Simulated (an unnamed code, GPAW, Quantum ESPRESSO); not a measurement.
# Monolayer GeS: surface electronic structure, part 2 of 9

Wanted: the bands by layer, the work function or ionisation potential, and valence spectra of monolayer GeS.

unnamed code, Quantum ESPRESSO 7.5 and GPAW 26.7.0; DFT, LDA, plane-wave PAW, default files, scalar-relativistic (the session's first sound run).

So far, gap on the k-mesh (eV): step 2 (the crystal that the slab is cut from) 0.491.

### 4. Layer-resolved bands, DOS and potential

The main run: bands along the zone's path, the projected DOS and the planar potential.

File input.yaml:

```yaml
crystal:
  lattice:
    - [3.86175071, 0.0, 0.0]
    - [0.0, 3.868237908, 0.0]
    - [0.0, 0.0, 17.4703529104]
  atoms:
    - { symbol: Ge, position: [0.75, 0.5, 0.566594817] }
    - { symbol: S, position: [0.25, 0.0, 0.5665954751] }
    - { symbol: S, position: [0.75, 0.5, 0.4334045249] }
    - { symbol: Ge, position: [0.25, 0.0, 0.433405183] }
kpoints:
  mp_grid: { grid: [8, 8, 1] }
scf:
  occupations: { method: fermi_dirac, width: 0.02 }
  n_extra_bands: 8
hamiltonian:
  xc: lda
  pseudopotentials: { kind: paw }
output:
  forces: true
  write_potential: true
  volumetric_format: []
  efg: { contact_densities: true }
  dos:
    projected: true
    de: 0.05
    e_range: [-30, 12]
    method: { smearing: { sigma: 0.12, scheme: gaussian } }
  eigenstates:
    kpoints:
      - [0.5, 0.0, 0.0]
      - [0.45833333, 0.0, 0.0]
      - [0.41666667, 0.0, 0.0]
      - [0.375, 0.0, 0.0]
      - [0.33333333, 0.0, 0.0]
      - [0.29166667, 0.0, 0.0]
      # [... 40 more points ...]
      - [0.5, 0.08333333, 0.0]
      - [0.5, 0.04166667, 0.0]
    e_range: [-8.0, 6.0]
    unfold:
      supercell_matrix: [[1, 0, 0], [0, 1, 0], [0, 0, 1]]
      layers:
        axis: 3
        edges: [0.204445, 0.404785, 0.465656, 0.534344, 0.595215, 0.795555]
```

On the command line:

```
dft run input.yaml --threads 4 --pin off --max-ram 12288MiB --backend cpu --events-out ev --progress --plain --runs-dir out
```

Numbers of over 12 decimals in the logs are rounded to 6 here.

The log of the run:

```text
[...]
Crystal: 4 atoms, lattice volume = 260.975 Å³
Basis set: ecut = 420 eV, 5147 PW (Γ)
Bands: 28, of which v1, the nominal top of the filled ones, is band 20 counted from 1 (19 counted from 0)
Symmetry: 8 space group operations
[...]
k-points: 25 of 64
[...]
SCF iter   1: F=—  HF=-10171.167696 eV  |F-HF|=—  |Δ(HF+E_count)|=         —  Δρ=3.21e-3  dr2=6.38e-2  ethr=1.77e-3  ⟨swp⟩=7.4  Hψ=3600  notcnv=0  defer=1
[...]
SCF iter   7: F=-10171.149269 eV  HF=-10171.149269 eV  |F-HF|=3.67e-8  |Δ(HF+E_count)|=   7.84e-7  Δρ=3.66e-6  dr2=3.40e-8  ethr=2.50e-10  ⟨swp⟩=15.5  Hψ=5781  notcnv=0
SCF 1 converged in 7 iterations: F = -10171.149269 eV  dr2 = 3.40e-8
[...]
SCF converged after 7 iterations
Free energy (F): -10171.149269 eV
[...]
Internal energy: -10171.149269 eV  (E = F + TS)
E sigma→0 (E₀):  -10171.149269 eV
Fermi energy:    -0.351250 eV
[...]
--- Forces (eV/Å), atoms counted from 1 ---
  atom   1  Ge     0.00000000     0.00000000    -0.00704829
  atom   2  S      0.00000000     0.00000000     0.02283392
  atom   3  S      0.00000000     0.00000000    -0.02283392
  atom   4  Ge     0.00000000     0.00000000     0.00704829
  max |Σ_I F_I| component: 2.60e-18 eV/Å
[...]
atom   1  Ge V_zz =   -11.379388   η = 0.0006   by run symmetry: allowed
            electrostatic potential = -4311.350425 V   contact ρ = 209263.923646 e/Å³
  atom   2  S  V_zz =    -0.859249   η = 0.0646   by run symmetry: allowed
            electrostatic potential = -1624.706472 V   contact ρ = 19607.702141 e/Å³
  atom   3  S  V_zz =    -0.859249   η = 0.0646   by run symmetry: allowed
            electrostatic potential = -1624.706472 V   contact ρ = 19607.702141 e/Å³
  atom   4  Ge V_zz =   -11.379388   η = 0.0006   by run symmetry: allowed
            electrostatic potential = -4311.350425 V   contact ρ = 209263.923646 e/Å³
--- Band table (eV; the first three rows and the last of 25) ---
  k-point 0: bands = [... 16 lower, -4.8185, -3.0354, -3.0187, -1.6049, 0.7461, 2.5904, 3.2950, 3.5910, ... 4 higher]
  k-point 1: bands = [... 16 lower, -4.5894, -2.9313, -2.5259, -1.6849, 0.8026, 2.7098, 2.8138, 2.9814, ... 4 higher]
  k-point 2: bands = [... 16 lower, -4.0749, -2.7291, -1.9339, -1.6335, 1.0500, 1.3114, 1.5482, 2.9970, ... 4 higher]
  k-point 24: bands = [... 16 lower, -4.8556, -4.8556, -3.1649, -3.1649, 3.2761, 3.2761, 3.8700, 3.8700, ... 4 higher]
```

It took 2.9 s on 4 threads of AMD EPYC 9R45 (Zen 5), shared host; peak memory 0.7 GiB.

Numbers from this step:

```yaml
free_energy: -10171.1493 eV
fermi_energy: -0.3513 eV
gap_on_the_k_mesh: 1.179 eV
share_of_occupied_states_in_no_projected_shell: 0.0041 of the occupied states in the window
ionisation_potential_upper_face: 4.787 eV
upper_vacuum_level_less_the_lowest_empty_level_kohn_sham_affinity: 3.608 eV
ionisation_potential_lower_face: 4.787 eV
```

A(k,E), total over k along the path and E. Zero: valence-band maximum.

Values in eV⁻¹, 12 rows by 16 columns, each cell a mean:
```
0.1 1.0 1.8 2.0 2.2 1.9 1.1 0.2 0.1 1.1 2.0 3.1 3.1 1.7 0.8 0.1
1.2 1.1 1.7 2.1 1.9 1.8 1.3 1.0 1.9 2.5 2.2 1.3 1.4 2.3 2.6 1.6
1.5 1.8 1.3 0.2 0.2 1.1 1.7 1.9 1.5 1.2 0.3 0.1 0.1 0.6 1.1 1.4
2.7 1.7 0.9 0.9 0.9 0.9 1.7 2.4 2.1 0.8 0.0 0.0 0.0 0.1 1.1 2.4
0.3 0.3 0.1 0.1 0.1 0.1 0.2 0.4 0.3 0.1 0.0 0.0 0.0 0.0 0.1 0.3
1.5 1.0 1.0 0.9 0.9 1.0 1.1 1.4 1.7 0.3 0.0 0.0 0.0 0.0 0.6 1.7
1.0 1.6 1.5 1.1 0.9 1.6 1.6 1.2 0.3 1.5 0.4 0.2 0.2 0.6 1.3 0.4
2.0 1.3 0.4 1.0 1.1 0.4 1.1 1.9 2.1 1.8 2.0 1.7 1.7 2.0 1.8 2.1
1.1 1.5 2.1 2.2 2.2 2.0 1.6 1.1 1.5 1.1 1.4 1.6 1.7 1.1 1.4 1.4
0.1 0.1 0.6 0.6 0.6 0.7 0.2 0.1 0.1 0.9 0.8 0.3 0.2 1.1 0.7 0.1
0.0 0.0 0.3 0.9 0.9 0.5 0.0 0.0 0.0 0.1 1.0 1.6 1.6 0.8 0.0 0.0
0.0 0.4 0.6 0.1 0.1 0.5 0.5 0.0 0.0 0.0 0.1 0.8 0.6 0.0 0.0 0.0
```
Columns: k along the path (Å⁻¹) from 0 to 3.25; rows upwards: E (eV) from -7.11 to 5.18.

A(k,E), top over k along the path and E. Zero: valence-band maximum.

Ten even steps from '_' (0.00 eV⁻¹) to '@' (0.93 eV⁻¹), each cell a mean:
```
____..==--::..::..::::==::__________::..%%@@%%@@**....______
__..--..====++****++++..--::______....--::**%%==::::::..____
::--__::..::--..::--..::__::::..--++**++##==::++##++**==::..
##..::..__..______....__::__++%%%%**--==________..==--##%%%%
..++==..::__________....::**::..::..::______________::__--__
::::--**==....____..::**==::--::__::__________________....::
++::::..::--========::..::::==--::____________________..::++
__....____________________..____..______________________..__
____________________________________________________________
__....__________________......______________________________
--..__::--------------::..__::----____________________..----
__..::::::..______..::::--::______--________________..::____
............::..::::..........____..==::..........--==______
....__________....________....::::....++**********--..::::..
++--::..______________..::::==++--==++--________..==++====++
..--::..............::..::--::..::..__..--..__::--____::::..
____..------========----::________..______::::..____..______
____________________________________..____________..________
______________..______________________..________....________
__________..::..::..____________________..........__________
________..__________..______________________..______________
______..______________..__________________..::______________
```
Columns: k along the path (Å⁻¹) from 0 to 3.25; rows upwards: E (eV) from -7.11 to 5.18.

A(k,E), middle over k along the path and E. Zero: valence-band maximum.

Ten even steps from '_' (0.00 eV⁻¹) to '@' (1.21 eV⁻¹), each cell a mean:
```
______..__..__..______..____________::..%%@@##@@**....______
____..__::..--++==..::__..________....--::--==::--::..______
__..__....==++::==**..::__....__..::------::..::==----::..__
::__......--..::..::::__..__::----::--::__________--::------
__::::..--__________--....--____....--______________--__..__
....::++::__________..++--..::..__--________________..--__..
--::--::__..............--::------..__________________::::--
__....____________________..____..______________________..__
____________________________________________________________
..::..__________________........____________________________
==..__..::::::::::::::..____--==::____________________..--==
__..::::..__________....::::______..__________________..____
::::........................::..____::............::::____..
--::..____________________::::----....--==========::....==--
++==++==..____________--++==++**======::__________--====++**
..--::::====::..::==++--::--::..==--__....____..::____==--..
____..::----++++++==--::..________--::____....______--::____
____________________________________==..__________--::______
______________..______________________==::______----________
__________..::..::::____________________==++--++--__________
________..__________..____________________..::..____________
______..______________..__________________..::..____________
```
Columns: k along the path (Å⁻¹) from 0 to 3.25; rows upwards: E (eV) from -7.11 to 5.18.

Peaks of A(k,E) at the labelled points: for each region the eleven nearest the zero at most, each over 6 % of that point's highest, and the highest may be left out; weight and spread sum the levels within three half widths or 0.3 eV, so near peaks share levels. Peaks of the spectral function, the first 40 of 69 rows:

| point | weight on | E (eV) | A (1/eV) | weight near the peak | rms spread of levels (eV) |
| --- | --- | --- | --- | --- | --- |
| X | total | -3.07 | 6.419 | 2 | 0 |
| X | total | -2.13 | 6.42 | 2 | 0 |
| X | total | -0.59 | 6.371 | 2 | 0 |
| X | total | 1.75 | 11.6 | 4 | 0.032 |
| X | total | 3.33 | 6.378 | 2 | 0 |
| X | top | -3.07 | 1.279 | 0.402 | 0 |
| X | top | -2.13 | 0.406 | 0.123 | 0 |
| X | top | -0.59 | 0.755 | 0.237 | 0 |
| X | top | 1.75 | 1.369 | 0.471 | 0.032 |
| X | top | 3.33 | 1.822 | 0.574 | 0 |
| X | middle | -3.07 | 1.808 | 0.566 | 0 |
| X | middle | -2.13 | 1.173 | 0.363 | 0 |
| X | middle | -0.59 | 1.46 | 0.46 | 0 |
| X | middle | 1.75 | 1.284 | 0.441 | 0.031 |
| X | middle | 3.33 | 0.962 | 0.302 | 0 |
| Γ | total | -5.51 | 3.224 | 1 | 0 |
| Γ | total | -3.91 | 9.091 | 3 | 0.022 |
| Γ | total | -2.09 | 6.366 | 2 | 0.008 |
| Γ | total | -0.67 | 3.226 | 1 | 0 |
| Γ | total | 1.69 | 3.223 | 1 | 0 |
| Γ | total | 3.53 | 3.348 | 1 | 0 |
| Γ | total | 4.25 | 3.962 | 3 | 0.14 |
| Γ | total | 4.53 | 6.84 | 3 | 0.14 |
| Γ | top | -5.51 | 0.524 | 0.163 | 0 |
| Γ | top | -3.91 | 1.094 | 0.359 | 0.021 |
| Γ | top | -2.09 | 0.587 | 0.183 | 0.008 |
| Γ | top | -0.67 | 0.77 | 0.241 | 0 |
| Γ | top | 1.69 | 1.061 | 0.332 | 0 |
| Γ | top | 3.53 | 0.247 | 0.068 | 0 |
| Γ | top | 4.23 | 1.016 | 0.299 | 0 |
| Γ | top | 4.53 | 0.651 | 0.465 | 0.143 |
| Γ | top | 5.29 | 0.895 | 0.325 | 0.048 |
| Γ | middle | -5.51 | 0.77 | 0.24 | 0 |
| Γ | middle | -3.89 | 1.825 | 0.597 | 0.021 |
| Γ | middle | -2.09 | 0.473 | 0.147 | 0.008 |
| Γ | middle | -0.67 | 0.565 | 0.176 | 0 |
| Γ | middle | 1.69 | 0.493 | 0.153 | 0 |
| Γ | middle | 3.53 | 0.983 | 0.303 | 0 |
| Γ | middle | 4.53 | 1.423 | 0.468 | 0.071 |
| Y | total | -3.07 | 6.397 | 2 | 0 |

The DOS has structure finer than the step of the table below, so its rows give means over 1 eV, whole bins alone (the curve runs from -26.5 to 5.17 eV). Peaks (eV: height): total -24.6: 77.8; S 3p -3.5: 2.45, -2.8: 2.45, -2.3: 4.03, -0.7: 3.04; Ge 4s -8.3: 2.54, -7.9: 1.26, -7.4: 1.67, -0.7: 0.933; Ge 4p 1.7: 3.06, 2.1: 2.42, 2.6: 2.63, 3.9: 3.20; S 3s -14.0: 0.831, -12.4: 4.31.

Table of DOS by E, zero at the valence-band maximum; means over each step; values in states/eV/cell:

| E (eV) | total | S 3p | Ge 4s | Ge 4p | S 3s | Ge 3d |
| --- | --- | --- | --- | --- | --- | --- |
| -26 | 0 | 0 | 0 | 0 | 0 | 0 |
| -25 | 15.9 | 0.00537 | 7.3e-5 | 9.6e-4 | 0.00341 | 15.9 |
| -24 | 4.11 | 0.00135 | 1.7e-5 | 2.3e-4 | 7.9e-4 | 4.11 |
| -23 | 0 | 0 | 0 | 0 | 0 | 0 |
| -22 | 0 | 0 | 0 | 0 | 0 | 0 |
| -21 | 0 | 0 | 0 | 0 | 0 | 0 |
| -20 | 0 | 0 | 0 | 0 | 0 | 0 |
| -19 | 0 | 0 | 0 | 0 | 0 | 0 |
| -18 | 0 | 0 | 0 | 0 | 0 | 0 |
| -17 | 0 | 0 | 0 | 0 | 0 | 0 |
| -16 | 0 | 0 | 0 | 0 | 0 | 0 |
| -15 | 0.0562 | 0.00145 | 0.0163 | 0.00568 | 0.0326 | 0 |
| -14 | 0.977 | 0.0349 | 0.202 | 0.170 | 0.568 | 3.7e-4 |
| -13 | 1.92 | 0.0368 | 0.152 | 0.324 | 1.40 | 0.00269 |
| -12 | 1.05 | 0.00383 | 0.0236 | 0.155 | 0.864 | 0.00197 |
| -11 | 0 | 0 | 0 | 0 | 0 | 0 |
| -10 | 0 | 0 | 0 | 0 | 0 | 0 |
| -9 | 0.389 | 0.124 | 0.251 | 0.00279 | 0.00994 | 0 |
| -8 | 2.24 | 0.628 | 1.39 | 0.0354 | 0.172 | 4.3e-4 |
| -7 | 1.08 | 0.290 | 0.553 | 0.0174 | 0.216 | 2.0e-4 |
| -6 | 0.668 | 0.295 | 0.107 | 0.177 | 0.0844 | 1.5e-4 |
| -5 | 0.839 | 0.463 | 0.0406 | 0.315 | 0.00960 | 3.4e-4 |
| -4 | 2.64 | 1.60 | 0.136 | 0.855 | 0.0150 | 0.00130 |
| -3 | 2.49 | 1.76 | 0.0635 | 0.607 | 0.0399 | 0.00133 |
| -2 | 2.97 | 2.08 | 0.241 | 0.583 | 0.0255 | 0.00151 |
| -1 | 2.32 | 1.32 | 0.465 | 0.433 | 0.0543 | 7.4e-4 |
| 0 | 0.368 | 0.224 | 0.0873 | 0.0433 | 0.00519 | 1.3e-4 |
| 1 | 0.379 | 0.00994 | 0.00284 | 0.300 | 0.0477 | 0 |
| 2 | 2.68 | 0.271 | 0.0473 | 2.02 | 0.205 | 2.4e-4 |
| 3 | 2.28 | 0.492 | 0.0492 | 1.50 | 0.0746 | 3.1e-4 |
| 4 | 3.54 | 0.858 | 0.0694 | 1.91 | 0.0801 | 3.9e-4 |

Simulated valence spectra by photon energy, shown to 13 eV, since a deeper line would dwarf them at some energies; the 100 % can be that line's tail at the edge; this run's widths, added to any smearing of the DOS itself: Gaussian 0.1 eV, Lorentzian 0.05 eV plus 0.08 an eV of depth. The intensity by binding energy, zero at the valence-band maximum; values in % of the maximum within 13 eV:

| binding energy (eV) | 21.2 eV | 60 eV | 1253.6 eV | 1486.7 eV | 5414.7 eV |
| --- | --- | --- | --- | --- | --- |
| -1.0 | 1.02 | 1.68 | 2.69 | 2.40 | 1.42 |
| -0.5 | 1.61 | 2.37 | 3.44 | 3.12 | 2.04 |
| 0.0 | 10.7 | 13.5 | 15.3 | 14.7 | 14.2 |
| 0.5 | 40.6 | 48.2 | 53.6 | 51.8 | 49.5 |
| 1.0 | 53.4 | 59.3 | 68.9 | 66.8 | 62.9 |
| 1.5 | 23.2 | 24.9 | 24.9 | 23.3 | 17.6 |
| 2.0 | 64.9 | 65.4 | 58.6 | 54.4 | 36.7 |
| 2.5 | 87.0 | 86.7 | 76.5 | 70.7 | 44.6 |
| 3.0 | 58.3 | 56.1 | 48.6 | 44.3 | 23.3 |
| 3.5 | 69.5 | 62.9 | 58.2 | 53.4 | 28.6 |
| 4.0 | 58.9 | 53.5 | 56.6 | 53.0 | 35.3 |
| 4.5 | 32.2 | 29.6 | 32.9 | 30.8 | 20.4 |
| 5.0 | 19.9 | 19.3 | 23.4 | 22.0 | 15.5 |
| 5.5 | 18.4 | 20.6 | 27.1 | 26.0 | 21.4 |
| 6.0 | 13.0 | 20.3 | 29.6 | 29.0 | 28.7 |
| 6.5 | 8.24 | 20.0 | 32.4 | 32.4 | 37.3 |
| 7.0 | 8.93 | 26.3 | 45.0 | 45.6 | 56.8 |
| 7.5 | 13.2 | 39.5 | 69.8 | 71.4 | 93.6 |
| 8.0 | 13.7 | 39.0 | 70.7 | 72.5 | 98.0 |
| 8.5 | 12.3 | 33.6 | 60.9 | 62.4 | 84.6 |
| 9.0 | 4.94 | 14.8 | 27.3 | 27.4 | 34.2 |
| 9.5 | 2.12 | 8.36 | 15.8 | 15.4 | 16.4 |
| 10.0 | 1.23 | 7.07 | 13.5 | 13.0 | 12.1 |
| 10.5 | 0.834 | 7.63 | 14.5 | 13.9 | 12.1 |
| 11.0 | 0.619 | 10.0 | 18.5 | 17.9 | 15.6 |
| 11.5 | - | 16.3 | 29.1 | 28.4 | 25.7 |
| 12.0 | - | 33.9 | 58.1 | 57.7 | 54.5 |
| 12.5 | - | 58.0 | 98.1 | 98.1 | 94.7 |

Maxima picked by a test of local sharpness, so broad peaks and shoulders can be missing; peaks within 0.45 eV of a curve's cut are left out. Valence peaks, by row, the first 40 of 43 rows:

| photon energy (eV) | binding energy (eV) | height (% of the maximum within 13 eV) | main shell | its share (%) |
| --- | --- | --- | --- | --- |
| 21.2 | 8.259 | 14.29 | S 3p | 95.53 |
| 21.2 | 5.159 | 20.82 | S 3p | 69.67 |
| 21.2 | 3.609 | 72.48 | S 3p | 75.72 |
| 21.2 | 2.359 | 100 | S 3p | 83.31 |
| 21.2 | 0.7594 | 79.66 | S 3p | 85.15 |
| 21.2 | 0.009412 | 11.65 | S 3p | 89.28 |
| 60 | 24.61 | 276.7 | Ge 3d | 99.86 |
| 60 | 12.61 | 58.95 | S 3s | 90.91 |
| 60 | 8.209 | 39.42 | Ge 4s | 45 |
| 60 | 7.609 | 40.53 | Ge 4s | 39.39 |
| 60 | 5.759 | 22.21 | S 3p | 59.49 |
| 60 | 5.209 | 20.41 | S 3p | 76.4 |
| 60 | 3.609 | 65.21 | S 3p | 90.94 |
| 60 | 2.359 | 100 | S 3p | 90.02 |
| 60 | 0.7094 | 92.37 | S 3p | 79.13 |
| 60 | 0.009412 | 14.74 | S 3p | 76.28 |
| 1254 | 24.61 | 811 | Ge 3d | 99.93 |
| 1254 | 12.61 | 100 | S 3s | 82.48 |
| 1254 | 8.209 | 71.56 | Ge 4s | 71.13 |
| 1254 | 7.609 | 71.91 | Ge 4s | 63.69 |
| 1254 | 5.809 | 30.89 | Ge 4s | 28.33 |
| 1254 | 3.709 | 61.87 | S 3p | 49.37 |
| 1254 | 2.359 | 86.89 | S 3p | 54.43 |
| 1254 | 0.7094 | 97.87 | S 3p | 39.24 |
| 1254 | 0.009412 | 16.62 | Ge 4s | 44.04 |
| 1487 | 24.61 | 653.7 | Ge 3d | 99.92 |
| 1487 | 12.61 | 100 | S 3s | 83.44 |
| 1487 | 8.209 | 73.42 | Ge 4s | 74.12 |
| 1487 | 7.659 | 73.62 | Ge 4s | 67.23 |
| 1487 | 5.859 | 30.09 | Ge 4s | 32.17 |
| 1487 | 3.709 | 57.1 | S 3p | 45.57 |
| 1487 | 2.359 | 80.25 | S 3p | 50.2 |
| 1487 | 0.7094 | 94.34 | Ge 4s | 42.22 |
| 1487 | 0.009412 | 15.97 | Ge 4s | 49.02 |
| 5415 | 24.61 | 97.09 | Ge 3d | 99.44 |
| 5415 | 12.61 | 96.67 | S 3s | 85.98 |
| 5415 | 8.209 | 100 | Ge 4s | 88.47 |
| 5415 | 5.959 | 28.9 | Ge 4s | 57 |
| 5415 | 3.959 | 35.98 | Ge 4s | 44.31 |
| 5415 | 2.359 | 50.69 | Ge 4s | 47.43 |

From the valence-band maximum. Table of planar mean, electrostatic potential by z:

z (Å), planar mean, electrostatic potential (eV) and a bar from the least value:
```
        0        4.8 ##############################
        1        4.8 ##############################
        2        4.8 ##############################
        3        4.8 ##############################
        4        4.8 ##############################
        5        4.8 ##############################
        6        4.3 #############################
        7       -4.9 ###########
        8       -8.0 #####
        9       -0.1 ####################
       10      -10.7 
       11        2.7 ##########################
       12        4.7 ##############################
       13        4.8 ##############################
       14        4.8 ##############################
       15        4.8 ##############################
       16        4.8 ##############################
       17        4.8 ##############################
```

(Continued in part 3 of 9.)

[Logs are printed without paths, hosts, clocks, repeated set-up lines and the standing remarks that a program may print on its own settings, such as how far it seeks lower states.]

[Hosts, paths, dates, database ids (printed as entryN), source tags and the programs' standing remarks are cut or masked in the printed files.]

[Maps of the electrostatic potential energy from the unnamed code leave out the sawtooth potential of an applied field or a dipole correction, so their vacuum need not be flat; work functions include it.]
